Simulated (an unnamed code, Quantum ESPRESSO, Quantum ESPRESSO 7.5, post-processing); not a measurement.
# Ir(111), 5 layers: capacitance across a vacuum gap

Aim: potential against charge for Ir(111), 5 layers facing a metal electrode, and the capacitance that follows.

Main program and level: Quantum ESPRESSO 7.5; plane-wave DFT, LDA, GBRV ultrasoft pseudopotentials (geometry by the unnamed code with PAW datasets; geometry under PBE).

**What experiment says.**

“Anisotropic work function of elemental crystals” (2019, arxiv:1902.07811) quotes from earlier work for Ir (clean (111) face): work function (clean (111) face) 5.78 eV.

Most raw output is cut from this account.

## (1) Starting point

The cell holds 5 atoms: 5 Ir. Cell: a = 2.715 Å, b = 2.715 Å, c = 23.868 Å, α = 90.0°, β = 90.0°, γ = 60.0°. It derives from Ir. Vacuum lies along c.

## (2) Relaxation with the unnamed code

The geometry comes first, from a plane-wave PAW code, so that the later runs on this slab share one structure.

input.yaml reads:

```yaml
crystal:
  lattice:
    - [2.7152900398, 0.0, 0.0]
    - [1.3576450199, 2.3515101531, 0.0]
    - [0.0, 0.0, 23.8681001348]
  atoms:
    - { symbol: Ir, position: [0.6666666667, 0.6666666667, 0.3142269371] }
    - { symbol: Ir, position: [0.0, 0.0, 0.4071134686] }
    - { symbol: Ir, position: [0.3333333333, 0.3333333333, 0.5] }
    - { symbol: Ir, position: [0.6666666667, 0.6666666667, 0.5928865314] }
    - { symbol: Ir, position: [0.0, 0.0, 0.6857730629] }
kpoints:
  mp_grid: { grid: [12, 12, 1] }
hamiltonian:
  xc: pbe
scf:
  occupations: { method: fermi_dirac, width: 0.1 }
  convergence: { dr2_threshold: 1.0e-08 }
efield:
  axis: 3
  dipole_correction: true
  ramp_position: 0.97
  ramp_width: 0.04
relax:
  f_tol: 0.01
  constraints: [{ sites: [0, 1, 2] }]
output:
  write_potential: true
  write_density: true
  volumetric_format: npy
```

Launch:

```console
> dft run input.yaml --threads 4 --pin off --max-ram 8192MiB --backend cpu --events-out ev --progress --plain --runs-dir out
```

Elapsed: 14 s, on 4 threads of Arm Neoverse V1, shared host; peak memory 0.58 GiB; 50 s of CPU time.

The steps of the relaxation:

| step | energy less that of the first step (eV) | largest force component (eV/Å) |
| --- | --- | --- |
| 1 | 0.0000 | 0.3400 |
| 2 | -0.0004 | 0.3071 |
| 3 | -0.0036 | 0.0071 |

Forces are held to the 6 operations that the run works with; a distortion that breaks them can't arise in this run.

The atoms that moved most (Å):

| atom | dx | dy | dz | length |
| --- | --- | --- | --- | --- |
| Ir4 | 0.000 | 0.000 | 0.023 | 0.023 |
| Ir5 | 0.000 | 0.000 | 0.006 | 0.006 |

 Held were the atoms numbered 1, 2 and 3; the forces quoted are those on the free ones.

Numbers from this step:

```
free energy                     : -59674.8237 eV
energy at zero smearing         : -59674.7365 eV
smearing term TS                : 0.1745 eV
Fermi energy                    : 8.975 eV
symmetry operations             : 6
work function of the upper face : 5.526 eV
work function of the lower face : 5.523 eV
dipole along the normal         : -1.20e-4 e·Å
```

## (3) Self-consistent run: charge -0.0192 e

ESM with bc3 puts vacuum below and a metal electrode at the cell's upper end, z = c/2, which holds the counter charge and sets the zero of potential. tot_charge counts missing electrons, so a negative value adds electrons. The energies and forces that the log prints for charged cells are not used here.

Level of this step: plane-wave DFT, LDA, GBRV ultrasoft pseudopotentials (Quantum ESPRESSO 7.5).

q0.in reads:

```
&control
  prefix = 'q0'
  outdir = './out'
  pseudo_dir = './pseudo'
  calculation = 'scf'
  tprnfor = .true.
/
&system
  ibrav = 0
  nat = 5
  ntyp = 1
  ecutwfc = 40
  ecutrho = 200
  occupations = 'smearing'
  smearing = 'mv'
  degauss = 0.02
  assume_isolated = 'esm'
  esm_bc = 'bc3'
  tot_charge = -0.0192
/
&electrons
  conv_thr = 1e-08
  mixing_beta = 0.4
  electron_maxstep = 120
  mixing_mode = 'local-TF'
/
ATOMIC_SPECIES
  Ir  192.2170  ir_lda_v1.2.uspp.F.UPF
CELL_PARAMETERS angstrom
  2.71529003979442 0.00000000000000 0.00000000000000
  1.35764501989721 2.35151015310483 0.00000000000000
  0.00000000000000 0.00000000000000 23.86810013480000
ATOMIC_POSITIONS crystal
  Ir  0.666666666667 0.666666666667 -0.123053817700
  Ir  0.000000000000 0.000000000000 -0.030167286200
  Ir  0.333333333333 0.333333333333 0.062719245200
  Ir  0.666666666667 0.666666666667 0.156571309761
  Ir  0.000000000000 0.000000000000 0.248744592544
K_POINTS automatic
  12 12 1 0 0 0
```

Launch:

```console
> OMP_NUM_THREADS=1 mpirun -n 4 pw.x -nk 4 -in q0.in > q0.out
```

This step gave:

| Quantity | Value |
| --- | --- |
| Fermi energy | -3.543 eV |
| vacuum line at the lower end of the cell, over the Fermi level | 5.880 eV |
| slope of the potential above | -0.5464 eV/Å |
| vacuum line at the upper end of the cell, over the Fermi level | 3.541 eV |

The potential energy, planar mean oscillates, so the rows of the table below give means over windows of 2.27 Å about each position, cut where the curve ends. Its maxima inside the range that stand out by 2 % of the span (Å: eV): -1.9: -1.28, 0.4: -1.57, 2.6: -1.31, 4.9: -1.42, 8.2: 5.36. Its minima: -3.0: -26.3, -0.8: -26.7, 1.6: -26.6, 3.8: -26.8, 6.0: -26.4.

Electrostatic potential energy of an electron; zero at the Fermi level. Potential energy, planar mean against z; means over each step:

| z (Å) | potential energy, planar mean (eV) |
| --- | --- |
| -10.79 | 5.88 |
| -8.53 | 5.88 |
| -6.26 | 5.85 |
| -3.99 | -5.03 |
| -1.72 | -13.9 |
| 0.55 | -14.1 |
| 2.82 | -13.8 |
| 5.09 | -14.0 |
| 7.36 | 0.0321 |
| 9.63 | 4.78 |

The run needed 50 iterations to bring the estimated error under 1e-08 Ry.

Inside the slab this potential holds the local part of the pseudopotentials, which can be repulsive at the nuclei; only its value in the vacuum has a meaning of its own.

Gauss's law asks for a slope of 180.95 q/A = -0.544 eV/Å in the gap; the run gives -0.546.

## (4) Ground state: charge -0.0096 e

The charge is stepped; where the run before has converged, its density is the start.

q1.in, as its differences from the input of step 3:

```diff
@@ -1,3 +1,3 @@
 &control
-  prefix = 'q0'
+  prefix = 'q1'
   outdir = './out'
@@ -18,3 +18,3 @@
   esm_bc = 'bc3'
-  tot_charge = -0.0192
+  tot_charge = -0.0096
 /
@@ -25,2 +25,3 @@
   mixing_mode = 'local-TF'
+  startingpot = 'file'
 /
```

Launch:

```console
> cp -r out/q0.save out/q1.save
> OMP_NUM_THREADS=1 mpirun -n 4 pw.x -nk 4 -in q1.in > q1.out
```

This step gave:

```
Fermi energy                                                   : -4.712 eV
vacuum line at the lower end of the cell, over the Fermi level : 5.888 eV
slope of the potential above                                   : -0.2731 eV/Å
vacuum line at the upper end of the cell, over the Fermi level : 4.711 eV
```

The electrode's potential over the Fermi level goes from 3.541 to 4.711 eV, the far face's from 5.880 to 5.888 eV.

## (5) Ground state

q2.in, as its differences from the input of step 4:

```diff
@@ -1,3 +1,3 @@
 &control
-  prefix = 'q1'
+  prefix = 'q2'
   outdir = './out'
@@ -18,3 +18,3 @@
   esm_bc = 'bc3'
-  tot_charge = -0.0096
+  tot_charge = 0.0
 /
```

Launch:

```console
> cp -r out/q1.save out/q2.save
> OMP_NUM_THREADS=1 mpirun -n 4 pw.x -nk 4 -in q2.in > q2.out
```

Numbers from this step:

```
Fermi energy                                                   : -5.893 eV
vacuum line at the lower end of the cell, over the Fermi level : 5.900 eV
slope of the potential above                                   : 9.70e-5 eV/Å
vacuum line at the upper end of the cell, over the Fermi level : 5.893 eV
```

The run needed 25 iterations to bring the estimated error under 1e-08 Ry.

The electrode's potential over the Fermi level goes from 4.711 to 5.893 eV, the far face's from 5.888 to 5.900 eV.

## (6) SCF with pw.x: charge 0.0096 e

q3.in, as its differences from the input of step 5:

```diff
@@ -1,3 +1,3 @@
 &control
-  prefix = 'q2'
+  prefix = 'q3'
   outdir = './out'
@@ -18,3 +18,3 @@
   esm_bc = 'bc3'
-  tot_charge = 0.0
+  tot_charge = 0.0096
 /
```

Launch:

```console
> cp -r out/q2.save out/q3.save
> OMP_NUM_THREADS=1 mpirun -n 4 pw.x -nk 4 -in q3.in > q3.out
```

This step gave:

- Fermi energy: -7.085 eV
- vacuum line at the lower end of the cell, over the Fermi level: 5.890 eV
- slope of the potential above: 0.2734 eV/Å
- vacuum line at the upper end of the cell, over the Fermi level: 7.086 eV

The electrode's potential over the Fermi level goes from 5.893 to 7.086 eV, the far face's from 5.900 to 5.890 eV.

## (7) Self-consistent run: charge 0.0192 e

q4.in, as its differences from the input of step 6:

```diff
@@ -1,3 +1,3 @@
 &control
-  prefix = 'q3'
+  prefix = 'q4'
   outdir = './out'
@@ -18,3 +18,3 @@
   esm_bc = 'bc3'
-  tot_charge = 0.0096
+  tot_charge = 0.0192
 /
```

Launch:

```console
> cp -r out/q3.save out/q4.save
> OMP_NUM_THREADS=1 mpirun -n 4 pw.x -nk 4 -in q4.in > q4.out
```

Numbers from this step:

- Fermi energy: -8.286 eV
- vacuum line at the lower end of the cell, over the Fermi level: 5.900 eV
- slope of the potential above: 0.5467 eV/Å
- vacuum line at the upper end of the cell, over the Fermi level: 8.289 eV

The electrode's potential over the Fermi level goes from 7.086 to 8.289 eV, the far face's from 5.890 to 5.900 eV.

## (8) Ground state: charge 0.0383 e

q5.in, as its differences from the input of step 7:

```diff
@@ -1,3 +1,3 @@
 &control
-  prefix = 'q4'
+  prefix = 'q5'
   outdir = './out'
@@ -18,3 +18,3 @@
   esm_bc = 'bc3'
-  tot_charge = 0.0192
+  tot_charge = 0.0383
 /
```

Launch:

```console
> cp -r out/q4.save out/q5.save
> OMP_NUM_THREADS=1 mpirun -n 4 pw.x -nk 4 -in q5.in > q5.out
```

This step gave:

| Item | Value |
| --- | --- |
| Fermi energy | -10.70 eV |
| slope of the potential above | 1.090 eV/Å |
| vacuum line at the upper end of the cell, over the Fermi level | 10.71 eV |

The electrode's potential over the Fermi level goes from 8.289 to 10.705 eV, the far face's from 5.900 to 5.900 eV.

Gauss's law asks for a slope of 180.95 q/A = 1.085 eV/Å in the gap; the run gives 1.090.

Each curve counts from the Fermi level of its own run.

The potential energy (potential at -0.0192 e) oscillates, so the rows of the table below give means over windows of 2.27 Å about each position, cut where the curve ends. Its maxima inside the range that stand out by 2 % of the span (Å: eV): -1.9: -1.28, 0.4: -1.57, 2.6: -1.31, 4.9: -1.42, 8.2: 5.36. Its minima: -3.0: -26.3, -0.8: -26.7, 1.6: -26.6, 3.8: -26.8, 6.0: -26.4.

The runs together. The potential energy by z; means over each step:

| z (Å) | potential at -0.0192 e (eV) | potential at -0.0096 e (eV) | potential at 0 e (eV) | potential at 0.0096 e (eV) | potential at 0.0192 e (eV) | potential at 0.0383 e (eV) |
| --- | --- | --- | --- | --- | --- | --- |
| -10.79 | 5.88 | 5.89 | 5.90 | 5.89 | 5.90 | 5.90 |
| -8.53 | 5.88 | 5.89 | 5.90 | 5.89 | 5.90 | 5.90 |
| -6.26 | 5.85 | 5.86 | 5.87 | 5.86 | 5.87 | 5.87 |
| -3.99 | -5.03 | -5.02 | -5.01 | -5.02 | -5.01 | -5.02 |
| -1.72 | -13.9 | -13.9 | -13.9 | -13.9 | -13.9 | -13.9 |
| 0.55 | -14.1 | -14.1 | -14.1 | -14.1 | -14.1 | -14.1 |
| 2.82 | -13.8 | -13.8 | -13.8 | -13.8 | -13.8 | -13.8 |
| 5.09 | -14.0 | -14.0 | -14.0 | -14.0 | -14.0 | -14.0 |
| 7.36 | 0.0321 | 0.0997 | 0.170 | 0.243 | 0.320 | 0.479 |
| 9.63 | 4.78 | 5.32 | 5.88 | 6.45 | 7.03 | 8.20 |

## (9) Potential against charge, and the capacitance

This step gave:

```
mean capacitance (straight-line fit) : 2.013 μF/cm²
effective gap ε₀/C                   : 4.398 Å
```

Table of electrode's potential less the Fermi level by charge of the slab:

| charge of the slab (1e13 e/cm²) | electrode's potential less the Fermi level (eV) |
| --- | --- |
| -3.01 | 3.54 |
| -1.50 | 4.71 |
| 0.00 | 5.89 |
| 1.50 | 7.09 |
| 3.01 | 8.29 |
| 6.00 | 10.7 |

Table of differential capacitance by charge of the slab:

| charge of the slab (1e13 e/cm²) | differential capacitance (μF/cm²) |
| --- | --- |
| -2.26 | 2.06 |
| -0.75 | 2.04 |
| 0.75 | 2.02 |
| 2.26 | 2.00 |
| 4.50 | 1.98 |

## (10) SCF with pw.x: constant Fermi level -4.0 eV

GC-SCF turns the question round: the Fermi level is set (gcscf_mu, against the electrode) and the charge is found.

mu0.in, as its differences from the input of step 8:

```diff
@@ -1,3 +1,3 @@
 &control
-  prefix = 'q5'
+  prefix = 'mu0'
   outdir = './out'
@@ -18,10 +18,14 @@
   esm_bc = 'bc3'
-  tot_charge = 0.0383
+  lgcscf = .true.
+  gcscf_mu = -4.0
+  gcscf_conv_thr = 0.001
 /
 &electrons
-  conv_thr = 1e-08
-  mixing_beta = 0.4
-  electron_maxstep = 120
-  mixing_mode = 'local-TF'
-  startingpot = 'file'
+  conv_thr = 1e-09
+  mixing_beta = 0.2
+  electron_maxstep = 160
+  mixing_mode = 'TF'
+  diagonalization = 'rmm-davidson'
+  diago_rmm_conv = .false.
+  diago_full_acc = .true.
 /
```

Launch:

```console
> OMP_NUM_THREADS=1 mpirun -n 4 pw.x -nk 4 -in mu0.in > mu0.out
```

This step gave:

| Item | Value |
| --- | --- |
| Fermi energy | -4.000 eV |
| charge found by GC-SCF | -0.01545 e |
| vacuum line at the lower end of the cell, over the Fermi level | 5.894 eV |
| slope of the potential above | -0.4398 eV/Å |
| vacuum line at the upper end of the cell, over the Fermi level | 3.999 eV |

The potential energy, planar mean oscillates, so the rows of the table below give means over windows of 2.27 Å about each position, cut where the curve ends. Its maxima inside the range that stand out by 2 % of the span (Å: eV): -1.9: -1.27, 0.4: -1.56, 2.6: -1.30, 4.9: -1.41, 8.3: 5.44. Its minima: -3.0: -26.3, -0.8: -26.7, 1.6: -26.6, 3.8: -26.8, 6.0: -26.3.

Electrostatic potential energy of an electron; zero at the Fermi level. Table of potential energy, planar mean by z; means over each step:

| z (Å) | potential energy, planar mean (eV) |
| --- | --- |
| -10.79 | 5.89 |
| -8.53 | 5.89 |
| -6.26 | 5.86 |
| -3.99 | -5.02 |
| -1.72 | -13.9 |
| 0.55 | -14.1 |
| 2.82 | -13.8 |
| 5.09 | -14.0 |
| 7.36 | 0.0611 |
| 9.63 | 4.99 |

Gauss's law asks for a slope of 180.95 q/A = -0.438 eV/Å in the gap; the run gives -0.440.

## (11) SCF with pw.x: constant Fermi level -3.0 eV

mu1.in, as its differences from the input of step 10:

```diff
@@ -1,3 +1,3 @@
 &control
-  prefix = 'mu0'
+  prefix = 'mu1'
   outdir = './out'
@@ -19,3 +19,3 @@
   lgcscf = .true.
-  gcscf_mu = -4.0
+  gcscf_mu = -3.0
   gcscf_conv_thr = 0.001
```

Launch:

```console
> OMP_NUM_THREADS=1 mpirun -n 4 pw.x -nk 4 -in mu1.in > mu1.out
```

Numbers from this step:

- Fermi energy: -3.000 eV
- charge found by GC-SCF: -0.02371 e
- vacuum line at the lower end of the cell, over the Fermi level: 5.887 eV
- slope of the potential above: -0.6748 eV/Å
- vacuum line at the upper end of the cell, over the Fermi level: 2.997 eV

Gauss's law asks for a slope of 180.95 q/A = -0.672 eV/Å in the gap; the run gives -0.675.

(Continued in part 2 of 2.)

[Logs are printed without paths, hosts, clocks, repeated set-up lines and the standing remarks that a program may print on its own settings, such as how far it seeks lower states.]

[Hosts, paths, dates, database ids (printed as entryN), source tags and the programs' standing remarks are cut or masked in the printed files.]

[Maps of the electrostatic potential energy from the unnamed code leave out the sawtooth potential of an applied field or a dipole correction, so their vacuum need not be flat; planar profiles and work functions include it.]
